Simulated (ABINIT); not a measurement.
# Li3OBr (Pm-3m): G0W0 with and without spin-orbit coupling, part 2 of 2

Is the spin-orbit change of the gap of Li3OBr (Pm-3m) the same in DFT and in GW?

ABINIT 10.8.3; PBEsol and many-body steps on it, plane waves. Known limits of the many-body steps: not at the basis limit; screening head approximate; no spin-orbit coupling in some runs; coarse k mesh.

So far. Step 4 (Scalar-relativistic): The gap on the mesh goes from 4.31 eV to 5.86 eV, a correction of +1.55 eV. Step 5 (Empty states on the mesh, 2×2×2 mesh, 90 bands): On this mesh the gap is 4.290 eV.

### Step 7. With spin-orbit coupling

This step: G0W0 on PBEsol with spin-orbit coupling, plane waves, norm-conserving pseudopotentials.

The input, run.abi:

```
acell 3*1.0 Angstrom
rprim 
  3.948643000000 0.000000000000 0.000000000000
  0.000000000000 3.948643000000 0.000000000000
  0.000000000000 0.000000000000 3.948643000000
ntypat 3
znucl 3 35 8
natom 5
typat 1 1 1 2 3
xred 
  0.500000000000 0.000000000000 0.000000000000
  0.000000000000 0.000000000000 0.500000000000
  0.000000000000 0.500000000000 0.000000000000
  0.500000000000 0.500000000000 0.500000000000
  0.000000000000 0.000000000000 0.000000000000
pp_dirpath "pseudos"
pseudos "Li.upf, Br.upf, O.upf"
ecut 36
nspinor 2
ngkpt 2 2 2
nshiftk 1
shiftk 0 0 0
kptopt 1
chksymbreak 0
istwfk *1
occopt 1
irdwfk 1
optdriver 4
nband 82
gwcalctyp 0
ecutsigx 36
symsigma 0
nkptgw 2
kptgw 
  0.5000000000 0.5000000000 0.0000000000
  0.0000000000 0.0000000000 0.0000000000
bdgw 
  19 26
  19 28
ecuteps 3.6
irdscr 1
ppmodel 1
indata_prefix "in"
outdata_prefix "out"
tmpdata_prefix "tmp"
```

Launch:

```bash
$ OMP_NUM_THREADS=1 mpirun -n 4 abinit run.abi > log
```

Numbers of over 12 decimals in the logs are rounded to 6 here.

The program printed:

```text
.Version 10.8.3 of ABINIT. v10.8.2 released Aug 2026.

 Symmetries : space group Pm -3 m (#221); Bravais cP (primitive cubic)
[... echo of the input left out ...]
== DATASET  1 ==================================================================
-   mpi_nproc: 4, omp_nthreads: 1 (-1 if OMP is not activated)

--- !DatasetInfo
iteration_state: {dtset: 1, }
dimensions: {natom: 5, nkpt: 4, mband: 82, nsppol: 1, nspinor: 2, nspden: 1, mpw: 4337, }
cutoff_energies: {ecut:  36.0, pawecutdg:  -1.0, }
electrons: {nelect:   2.20000000E+01, charge:   0.00000000E+00, occopt:   1.00000000E+00, tsmear:   1.00000000E-02, }

 SIGMA: Calculation of the GW corrections

 Based on a program developped by R.W. Godby, V. Olevano, G. Onida, and L. Reining.
 Incorporated in ABINIT by V. Olevano, G.-M. Rignanese, and M. Torrent.
.Using double precision arithmetic ; gwpc =  8

[... cell and pseudopotentials left out ...]
--------------------------------------------------------------------------------

 ==== K-mesh for the wavefunctions ====
 Number of points in the irreducible wedge :     4
[... list of points left out ...]
 Together with 48 symmetry operations and time-reversal symmetry
 yields     8 points in the full Brillouin Zone.

 ==== Q-mesh for screening function ====
 Number of points in the irreducible wedge :     4
[... list of points left out ...]
 Together with 48 symmetry operations and time-reversal symmetry
 yields     8 points in the full Brillouin Zone.

 vcoul_init : cutoff-mode = AUXILIARY_FUNCTION
 q-points for optical limit:   1
     1)      0.000010    0.000020    0.000030
 setmesh: FFT mesh size selected  =    45x   45x   45
          total number of points  =        91125

 Number of electrons calculated from density =   22.0000; Expected =   22.0000
[...]
number of omega for Sigma on real axis              0
 max omega for Sigma on real axis  [eV]           0.00
 zcut for avoiding poles [eV]                     0.10

 EPSILON^-1 parameters (SCR file):
 dimension of the eps^-1 matrix on file            147
 dimension of the eps^-1 matrix used               147
 number of plane-waves for wavefunctions          4337
 number of bands                                    82
 number of q-points in IBZ                           4
 number of frequencies                               2
 number of real frequencies                          1
 number of imag frequencies                          1

 matrix elements of self-energy operator (all in [eV])

 Perturbative Calculation

--- !SelfEnergy_ee
iteration_state: {dtset: 1, }
kpoint     : [   0.500,    0.500,    0.000, ]
spin       : 1
KS_gap     :    4.290
QP_gap     :    5.827
Delta_QP_KS:    1.537
data: !SigmaeeData |
     Band     E0 <VxcDFT>   SigX SigC(E0)      Z dSigC/dE  Sig(E)    E-E0       E
       19   2.049 -17.929 -22.870   4.496   0.772  -0.295 -18.273  -0.344   1.705
       20   2.049 -17.929 -22.870   4.496   0.772  -0.295 -18.273  -0.344   1.705
       21   2.095 -17.918 -22.821   4.465   0.773  -0.294 -18.257  -0.339   1.757
[...]
--- !SelfEnergy_ee
iteration_state: {dtset: 1, }
kpoint     : [   0.000,    0.000,    0.000, ]
spin       : 1
KS_gap     :    4.819
QP_gap     :    6.448
Delta_QP_KS:    1.628
data: !SigmaeeData |
     Band     E0 <VxcDFT>   SigX SigC(E0)      Z dSigC/dE  Sig(E)    E-E0       E
[...]
27   8.159  -8.489  -3.732  -3.326   0.837  -0.195  -7.292   1.197   9.356
       28   8.159  -8.489  -3.732  -3.326   0.837  -0.195  -7.292   1.197   9.356

== END DATASET(S) ==============================================================
================================================================================

 -outvars: echo values of variables after computation  --------
           etotal      0.0000000000E+00
            nband          82
             nkpt           4
          spgroup         221
 [... the other variables as echoed above ...]

 Calculation completed.
```

Run time: 11 s. Hardware: 4 MPI ranks of AMD EPYC 9R14 (Zen 4), shared host; peak memory 0.98 GiB; 45 s of CPU time.

Numbers from this step:

- G0W0 gap on the points computed: 5.827 eV
- starting gap on the mesh: 4.290 eV
- k of the valence top: 0.5, 0.5, 0
- k of the conduction bottom: 0.5, 0.5, 0
- Z at the valence top: 0.773
- Z at the conduction bottom: 0.839
- least direct G0W0 gap on the computed points: 5.827 eV

Against G0W0 in ABINIT (2×2×2 mesh, 41 bands, screening to 98 eV, Godby-Needs plasmon pole), the gap moves by −0.033 eV.

### Step 8. The runs together

Times are wall times on 4 MPI ranks of AMD EPYC 9R14 (Zen 4), shared host, good to a factor of about two. A run's time includes the screening step that it read.

```
                     run   mesh  bands  screening cutoff (eV)  DFT gap (eV)  gap on the mesh (eV)  direct (eV)  ε∞ used   time
     scalar-relativistic  2×2×2     41                     98         4.314                 5.860        5.860     4.69  6.6 s
with spin-orbit coupling  2×2×2     82                     98         4.290                 5.827        5.827     4.70   18 s
```

### Step 9. Outcome

- scalar-relativistic: 5.860 eV
- with spin-orbit coupling: 5.827 eV
- known limits: not at the basis limit; screening head approximate; no spin-orbit coupling in some runs; coarse k mesh

What this shows: With spin-orbit coupling: −0.033 eV against scalar-relativistic, −0.024 eV of it in the start. Bands and cutoff are finite, so the gap is not at the basis limit. The miss can reach some tenths of an eV and take either sign; the mesh is an error of its own. In the G0W0 runs levels were corrected at 2 k points alone, so a gap called «on the mesh» is the least over those, and an edge elsewhere would be missed. The 2×2×2 mesh is coarse for this cell, which bears on the long-range parts of exchange and screening. The long-wavelength limit of the screening leaves out the non-local commutator, which shifts ε∞.

[Paths, hosts, dates, memory and timing lines, banners, echoed tables and standing remarks are left out of the program output.]

[Logs are printed without paths, hosts, clocks, repeated set-up lines and the standing remarks that a program may print on its own settings, such as how far it seeks lower states.]

[Runs of the session that timed out or met a known fault of the program may be left out.]

[Hosts, paths, dates, database ids (printed as entryN), source tags and the programs' standing remarks are cut or masked in the printed files.]

[G0W0 gaps are taken among the corrected bands and points alone; a level outside them can change the order at an edge.]

[Where the unnamed code stands beside ABINIT at settings called matched, ABINIT's density can come from a denser mesh and the files from another edition; pairs whose starting gaps differed by over 0.03 eV were left out, so agreement reads better than it is.]
